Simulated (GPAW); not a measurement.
# Br K-edge XANES of AgBr (Fm-3m)

Aim: the dependence of the Br K near-edge features of AgBr (Fm-3m) on volume.

Method: X-ray absorption from dipole matrix elements to empty bands, plane-wave PAW PBE, in GPAW 26.7.0.

This is a report of a sequence of runs, with most program output left out.

The database entry behind the starting cell differs from later determinations by our own check (about 0.6 % short of the room-temperature cell), so it need not match the best structure at ambient conditions.

### Step 1. Starting point

It takes space group Fm-3m (No. 225, cubic). The conventional cell has a = 5.740 Å, b = 5.740 Å, c = 5.740 Å, α = 90.00°, β = 90.00°, γ = 90.00°. Nearest to Ag lie 6 Br at 2.87 Å. Nearest to Br lie 6 Ag at 2.87 Å. Farther neighbours and most contacts between anions are not listed.

As a file:

```cif
data_structure
_symmetry_space_group_name_H-M 'P 1'
_symmetry_Int_Tables_number 1
_cell_length_a 4.0590
_cell_length_b 4.0590
_cell_length_c 4.0590
_cell_angle_alpha 60.000
_cell_angle_beta 60.000
_cell_angle_gamma 60.000
_cell_volume 47.29
loop_
_atom_site_label
_atom_site_type_symbol
_atom_site_fract_x
_atom_site_fract_y
_atom_site_fract_z
_atom_site_occupancy
Ag1 Ag 0.00000 0.00000 0.00000 1
Br2 Br 0.50000 0.50000 0.50000 1
```

### Step 2. Ground state of the crystal

A plain self-consistent run shows whether there is a gap, which decides the set-up of the core-hole run.

File scf.py:

```python
import numpy as np
from ase import Atoms
from ase.parallel import parprint, paropen
from gpaw import GPAW, PW, FermiDirac, Mixer, MixerDif, setup_paths
from gpaw.test import gen
setup_paths.insert(0, '.')
gen('Br', name='nch1s', xcname='PBE', corehole=(1, 0, 0), write_xml=True)
from gpaw.mpi import world
world.barrier()

atoms = Atoms('AgBr',
    cell=[[0, 2.87015, 2.87015],
     [2.87015, 0, 2.87015],
     [2.87015, 2.87015, 0]],
    scaled_positions=[[0, 0, 0],
     [0.5, 0.5, 0.5]],
    pbc=True)
atoms.calc = calc = GPAW(legacy_gpaw=True, mode=PW(430), xc='PBE', setups={1: 'nch1s'},
    kpts={'size': (8, 8, 8), 'gamma': True}, occupations=FermiDirac(0.05),
    charge=0, mixer=Mixer(0.1, 5, 50), maxiter=150,
    convergence={'density': 0.0001}, txt='scf.txt')
energy = atoms.get_potential_energy() + calc.get_reference_energy()
ef = calc.get_fermi_level()
out = dict(energy=energy, fermi=ef, forces=atoms.get_forces().tolist())
parprint(f'all-electron energy {energy:.4f} eV, Fermi level {ef:.4f} eV')
ev = np.array([[calc.get_eigenvalues(k, s) for k in range(len(calc.get_ibz_k_points()))] for s in range(calc.get_number_of_spins())])
out['homo'], out['lumo'], out['counts'] = ev[ev < ef].max(), ev[ev > ef].min(), sorted(set((ev < ef).sum((0, 2)).tolist()))
out['filled'] = (ev[:, 0] < ef).sum(1).tolist()
import json
with paropen('out.json', 'w') as f:
    json.dump(out, f)
```

The run is started by

```console
$ OMP_NUM_THREADS=1 mpirun -n 2 gpaw python scf.py
```

It took 6.8 s on 2 MPI ranks of Arm Neoverse V1, shared host; peak memory 0.17 GiB; 13 s of CPU time.

The mesh shows a gap of 0.65 eV, so the hole is first treated in a charged cell, without the excited electron.

### Step 3. Supercell without a hole, the energy reference

The photon energy needs a difference of total energies, so the cell and mesh of the coming hole run are first run without a hole.

scf.py, as its differences from that of step 2:

```diff
@@ -10,11 +10,17 @@
 
-atoms = Atoms('AgBr',
-    cell=[[0, 2.87015, 2.87015],
-     [2.87015, 0, 2.87015],
-     [2.87015, 2.87015, 0]],
+atoms = Atoms('Ag4Br4',
+    cell=[[0, -5.7403, 0],
+     [-5.7403, 0, 0],
+     [0, 0, -5.7403]],
     scaled_positions=[[0, 0, 0],
-     [0.5, 0.5, 0.5]],
+     [0.5, 0, 0.5],
+     [0, 0.5, 0.5],
+     [0.5, 0.5, 0],
+     [0.5, 0.5, 0.5],
+     [0, 0.5, 0],
+     [0.5, 0, 0],
+     [0, 0, 0.5]],
     pbc=True)
-atoms.calc = calc = GPAW(legacy_gpaw=True, mode=PW(430), xc='PBE', setups={1: 'nch1s'},
-    kpts={'size': (8, 8, 8), 'gamma': True}, occupations=FermiDirac(0.05),
+atoms.calc = calc = GPAW(legacy_gpaw=True, mode=PW(430), xc='PBE', setups={4: 'nch1s'},
+    kpts={'size': (3, 3, 3), 'gamma': True}, occupations=FermiDirac(0.02),
     charge=0, mixer=Mixer(0.1, 5, 50), maxiter=150,
```

Elapsed: 14 s, on 2 MPI ranks; peak memory 0.23 GiB.

Reference energy: -862020.542 eV with the cores included.

### Step 4. Spectrum with FCH, Br atom 2

The holes are 5.7 Å apart. In GPAW the data set carries the hole's charge, so charge=0 means a charged cell and charge=-1 a neutral one. The excited electron is left out and a uniform background balances the charge. After the field has converged, empty bands are computed with the density fixed and the dipole matrix elements are summed.

The absorber has 6 Ag at 2.87 Å (octahedral, site symmetry m-3m).

File xas.py:

```python
import numpy as np
from ase import Atoms
from ase.parallel import parprint, paropen
from gpaw import GPAW, PW, FermiDirac, Mixer, MixerDif, setup_paths
from gpaw.test import gen
setup_paths.insert(0, '.')
gen('Br', name='fch1s', xcname='PBE', corehole=(1, 0, 1), write_xml=True)
from gpaw.mpi import world
world.barrier()

atoms = Atoms('Ag4Br4',
    cell=[[0, -5.7403, 0],
     [-5.7403, 0, 0],
     [0, 0, -5.7403]],
    scaled_positions=[[0, 0, 0],
     [0.5, 0, 0.5],
     [0, 0.5, 0.5],
     [0.5, 0.5, 0],
     [0.5, 0.5, 0.5],
     [0, 0.5, 0],
     [0.5, 0, 0],
     [0, 0, 0.5]],
    pbc=True)
atoms.calc = calc = GPAW(legacy_gpaw=True, mode=PW(430), xc='PBE', setups={4: 'fch1s'},
    kpts={'size': (3, 3, 3), 'gamma': True}, occupations=FermiDirac(0.02),
    charge=0, mixer=Mixer(0.1, 5, 50), maxiter=150,
    convergence={'density': 0.0001}, txt='scf.txt')
energy = atoms.get_potential_energy() + calc.get_reference_energy()
ef = calc.get_fermi_level()
out = dict(energy=energy, fermi=ef, forces=atoms.get_forces().tolist())
parprint(f'all-electron energy {energy:.4f} eV, Fermi level {ef:.4f} eV')
ev = np.array([[calc.get_eigenvalues(k, s) for k in range(len(calc.get_ibz_k_points()))] for s in range(calc.get_number_of_spins())])
out['homo'], out['lumo'], out['counts'] = ev[ev < ef].max(), ev[ev > ef].min(), sorted(set((ev < ef).sum((0, 2)).tolist()))
out['filled'] = (ev[:, 0] < ef).sum(1).tolist()

from ase.units import Ha
from gpaw.xas import dipole_matrix_elements
nb = int(calc.get_number_of_electrons() / 2) + 115
top, nb = nb, nb + 8 + nb // 12
nscf = calc.fixed_density(kpts={'size': (4, 4, 4), 'gamma': True}, nbands=nb,
    convergence={'bands': top, 'eigenstates': 1e-5}, maxiter=60, txt='nscf.txt')
cell = atoms.cell.array
ops = [cell.T @ U.T @ np.linalg.inv(cell.T) for U in nscf.wfs.kd.symmetry.op_scc]
filled = [48]  # bands filled in the ground state, by spin
E = np.arange(-6, 34, 0.1)
fwhm = np.interp(E, [4, 25], [2.52, 3.5])
Y, X, zero, highest = 0, 0, 1e9, 1e9
for spin in range(nscf.get_number_of_spins()):
    wfs = nscf.wfs
    A = dipole_matrix_elements(wfs.setups[4])
    eps = np.zeros((wfs.kd.nibzkpts, nb))
    d = np.zeros((3, A.shape[1], wfs.kd.nibzkpts, nb), complex)
    for kpt in wfs.kpt_u:
        if kpt.s == spin and 4 in kpt.P_ani:
            eps[kpt.k] = kpt.eps_n * Ha
            d[:, :, kpt.k] = (kpt.weight * wfs.nspins / 2) ** 0.5 * np.inner(A, kpt.P_ani[4])
    world.sum(eps)
    world.sum(d)
    T = np.einsum('amkn,bmkn->abkn', d, d.conj()).real
    T = sum(np.einsum('ai,ijkn,bj->abkn', R, T, R) for R in ops) / len(ops)
    empty = np.ones_like(eps, bool) & (np.arange(nb) >= filled[spin])
    zero, highest = min(zero, eps[empty].min()), min(highest, eps[:, top - 1].min())
    lines = [(eps, T, empty)] if spin == 0 else lines + [(eps, T, empty)]
for eps, T, empty in lines:
    f = np.einsum('aakn->akn', T).reshape(3, -1)
    x = eps.ravel() - zero
    w = np.interp(x, E, fwhm) / 2.35482
    g = np.exp(-0.5 * ((E[:, None] - x) / w) ** 2) / (w * (2 * np.pi) ** 0.5)
    Y = Y + (f * empty.ravel()) @ g.T
    X = X + (f * ~empty.ravel()) @ g.T
out.update(E=E.round(2).tolist(), xas=Y.tolist(), xes=X.tolist(), zero=zero, valid=highest - zero, nk=len(eps), nb=nb)
for i in range(0, len(E), 10):
    parprint(f'{E[i]:7.2f}', *(f'{v:10.3e}' for v in Y[:, i]))
import json
with paropen('out.json', 'w') as f:
    json.dump(out, f)
```

The run is started by

```console
$ OMP_NUM_THREADS=1 mpirun -n 2 gpaw python xas.py
```

It took 98 s on 2 MPI ranks; peak memory 0.34 GiB; 3.3 min of CPU time.

The Br K spectrum, Br atom 2, full core hole (charged cell) (energy from the lowest empty level; intensity scaled to a mean of 1 over the first 20 eV):

```
E (eV)  intensity
  -2.0       0.00
  -1.5       0.00
  -1.0       0.01
  -0.5       0.04
   0.0       0.09
   0.5       0.18
   1.0       0.32
   1.5       0.50
   2.0       0.68
   2.5       0.82
   3.0       0.91
   3.5       0.94
   4.0       0.97
   4.5       1.07
   5.0       1.29
   5.5       1.63
   6.0       1.99
   6.5       2.23
   7.0       2.25
   7.5       1.99
   8.0       1.57
   8.5       1.13
   9.0       0.78
   9.5       0.57
  10.0       0.46
  10.5       0.41
  11.0       0.39
  11.5       0.38
  12.0       0.39
  12.5       0.43
  13.0       0.52
  13.5       0.63
  14.0       0.77
  14.5       0.90
  15.0       1.02
  15.5       1.11
  16.0       1.18
  16.5       1.23
  17.0       1.27
  17.5       1.29
  18.0       1.29
  18.5       1.27
  19.0       1.24
  19.5       1.20
  20.0       1.17
  20.5       1.15
  21.0       1.15
  21.5       1.17
  22.0       1.21
  22.5       1.25
  23.0       1.29
  23.5       1.32
  24.0       1.35
  24.5       1.38
  25.0       1.42
  25.5       1.46
  26.0       1.49
  26.5       1.51
  27.0       1.49
  27.5       1.46
  28.0       1.40
  28.5       1.34
  29.0       1.26
  29.5       1.19
  30.0       1.13
  30.5       1.08
  31.0       1.05
  31.5       1.04
  32.0       1.04
```

Main maxima below 30 eV (height): 6.8 eV (2.28), 17.8 eV (1.30) and 26.6 eV (1.51). A K edge sees empty p states on the absorber.

The energy difference (zero at 13512 eV) isn't read as a photon energy: for so heavy an absorber the terms left out (the hole's spin, the functional's error) amount to tens of eV or more.

### Step 5. Reference energy of the supercell

The cell changes for the next run, so it gets a reference energy of its own.

The cell differs from the one that the last finished run ended in (a 5.740 → 5.563 Å, b 5.740 → 5.563 Å, c 5.740 → 5.563 Å).

scf.py, as its differences from that of step 3:

```diff
@@ -11,5 +11,5 @@
 atoms = Atoms('Ag4Br4',
-    cell=[[0, -5.7403, 0],
-     [-5.7403, 0, 0],
-     [0, 0, -5.7403]],
+    cell=[[0, -5.56264982, 0],
+     [-5.56264982, 0, 0],
+     [0, 0, -5.56264982]],
     scaled_positions=[[0, 0, 0],
```

The run is started by

```console
$ OMP_NUM_THREADS=1 mpirun -n 2 gpaw python scf.py
```

The job ended after 17 s (2 MPI ranks; peak memory 0.22 GiB; 33 s of CPU time).

Reference energy: -862019.975 eV with the cores included.

### Step 6. Spectrum with FCH, Br atom 2

Shorter bonds are expected to push antibonding states and scattering resonances up, and longer ones down; the cell is scaled to test that.

Changed against the first core-hole run: volume scale from 1 to 0.91.

xas.py, as its differences from that of step 4:

```diff
@@ -11,5 +11,5 @@
 atoms = Atoms('Ag4Br4',
-    cell=[[0, -5.7403, 0],
-     [-5.7403, 0, 0],
-     [0, 0, -5.7403]],
+    cell=[[0, -5.56264982, 0],
+     [-5.56264982, 0, 0],
+     [0, 0, -5.56264982]],
     scaled_positions=[[0, 0, 0],
@@ -37,3 +37,3 @@
 from gpaw.xas import dipole_matrix_elements
-nb = int(calc.get_number_of_electrons() / 2) + 115
+nb = int(calc.get_number_of_electrons() / 2) + 105
 top, nb = nb, nb + 8 + nb // 12
```

The run is started by

```console
$ OMP_NUM_THREADS=1 mpirun -n 2 gpaw python xas.py
```

It took 89 s on 2 MPI ranks; peak memory 0.32 GiB.

```
E (eV)  first run  this run
  -2.0       0.00      0.00
  -1.0       0.01      0.01
   0.0       0.09      0.08
   1.0       0.32      0.30
   2.0       0.68      0.66
   3.0       0.91      0.91
   4.0       0.97      0.99
   5.0       1.29      1.30
   6.0       1.99      1.99
   7.0       2.25      2.35
   8.0       1.57      1.78
   9.0       0.78      0.95
  10.0       0.46      0.54
  11.0       0.39      0.45
  12.0       0.39      0.43
  13.0       0.52      0.48
  14.0       0.77      0.66
  15.0       1.02      0.89
  16.0       1.18      1.04
  17.0       1.27      1.14
  18.0       1.29      1.20
  19.0       1.24      1.22
  20.0       1.17      1.18
  21.0       1.15      1.11
  22.0       1.21      1.09
  23.0       1.29      1.15
  24.0       1.35      1.24
  25.0       1.42      1.31
  26.0       1.49      1.40
  27.0       1.49      1.52
  28.0       1.40      1.56
  29.0       1.26      1.46
  30.0       1.13      1.29
  31.0       1.05      1.13
  32.0       1.04      1.02
```

Against the first run the r.m.s. difference is 9 %. The highest intensity below 24 eV stays at 6.8 eV.

The photon energy of the zero moves by +0.34 eV.

### Step 7. Supercell without a hole, the energy reference

The cell differs from the one that the last finished run ended in (a 5.563 → 5.797 Å, b 5.563 → 5.797 Å, c 5.563 → 5.797 Å).

scf.py, as its differences from that of step 5:

```diff
@@ -11,5 +11,5 @@
 atoms = Atoms('Ag4Br4',
-    cell=[[0, -5.56264982, 0],
-     [-5.56264982, 0, 0],
-     [0, 0, -5.56264982]],
+    cell=[[0, -5.79713835, 0],
+     [-5.79713835, 0, 0],
+     [0, 0, -5.79713835]],
     scaled_positions=[[0, 0, 0],
```

The run is started by

```console
$ OMP_NUM_THREADS=1 mpirun -n 2 gpaw python scf.py
```

It took 14 s on 2 MPI ranks; peak memory 0.23 GiB.

Reference energy: -862020.605 eV with the cores included.

### Step 8. Spectrum with FCH, Br atom 2

Changed against the first core-hole run: volume scale from 1 to 1.03.

xas.py, as its differences from that of step 6:

```diff
@@ -11,5 +11,5 @@
 atoms = Atoms('Ag4Br4',
-    cell=[[0, -5.56264982, 0],
-     [-5.56264982, 0, 0],
-     [0, 0, -5.56264982]],
+    cell=[[0, -5.79713835, 0],
+     [-5.79713835, 0, 0],
+     [0, 0, -5.79713835]],
     scaled_positions=[[0, 0, 0],
@@ -37,3 +37,3 @@
 from gpaw.xas import dipole_matrix_elements
-nb = int(calc.get_number_of_electrons() / 2) + 105
+nb = int(calc.get_number_of_electrons() / 2) + 119
 top, nb = nb, nb + 8 + nb // 12
```

The run is started by

```console
$ OMP_NUM_THREADS=1 mpirun -n 2 gpaw python xas.py
```

The job ended after 1.7 min (2 MPI ranks; peak memory 0.35 GiB; 3.3 min of CPU time).

```
E (eV)  first run  this run
  -2.0       0.00      0.00
  -1.0       0.01      0.01
   0.0       0.09      0.09
   1.0       0.32      0.33
   2.0       0.68      0.69
   3.0       0.91      0.90
   4.0       0.97      0.96
   5.0       1.29      1.29
   6.0       1.99      1.99
   7.0       2.25      2.20
   8.0       1.57      1.49
   9.0       0.78      0.73
  10.0       0.46      0.44
  11.0       0.39      0.37
  12.0       0.39      0.39
  13.0       0.52      0.54
  14.0       0.77      0.81
  15.0       1.02      1.07
  16.0       1.18      1.23
  17.0       1.27      1.31
  18.0       1.29      1.30
  19.0       1.24      1.24
  20.0       1.17      1.17
  21.0       1.15      1.18
  22.0       1.21      1.25
  23.0       1.29      1.32
  24.0       1.35      1.38
  25.0       1.42      1.44
  26.0       1.49      1.49
  27.0       1.49      1.46
  28.0       1.40      1.35
  29.0       1.26      1.22
  30.0       1.13      1.10
  31.0       1.05      1.05
  32.0       1.04      1.06
```

The scaled spectrum changes by 3 % r.m.s. The highest intensity below 24 eV stays at 6.8 eV.

The photon energy of the zero moves by -0.10 eV.

### Step 9. Reference energy of the supercell

The cell differs from the one that the last finished run ended in (a 5.797 → 5.908 Å, b 5.797 → 5.908 Å, c 5.797 → 5.908 Å).

scf.py, as its differences from that of step 7:

```diff
@@ -11,5 +11,5 @@
 atoms = Atoms('Ag4Br4',
-    cell=[[0, -5.79713835, 0],
-     [-5.79713835, 0, 0],
-     [0, 0, -5.79713835]],
+    cell=[[0, -5.9075865, 0],
+     [-5.9075865, 0, 0],
+     [0, 0, -5.9075865]],
     scaled_positions=[[0, 0, 0],
```

The run is started by

```console
$ OMP_NUM_THREADS=1 mpirun -n 2 gpaw python scf.py
```

Run time: 16 s. Hardware: 2 MPI ranks; peak memory 0.24 GiB.

Reference energy: -862020.603 eV with the cores included.

(Part 1 of 2 ends here.)

[Logs are printed without paths, hosts, clocks, repeated set-up lines and the standing remarks that a program may print on its own settings, such as how far it seeks lower states.]

[Hosts, paths, dates, database ids (printed as entryN), source tags and the programs' standing remarks are cut or masked in the printed files.]

[Lists of maxima count a maximum above −3 eV only where it reaches 4 % of the highest in the window and stands out from its surroundings by 2 % of it (1.5 % where it reaches 55 %); shoulders and weaker maxima are passed over, and of the rest the first, up to two pre-edge ones and the few strongest are named.]
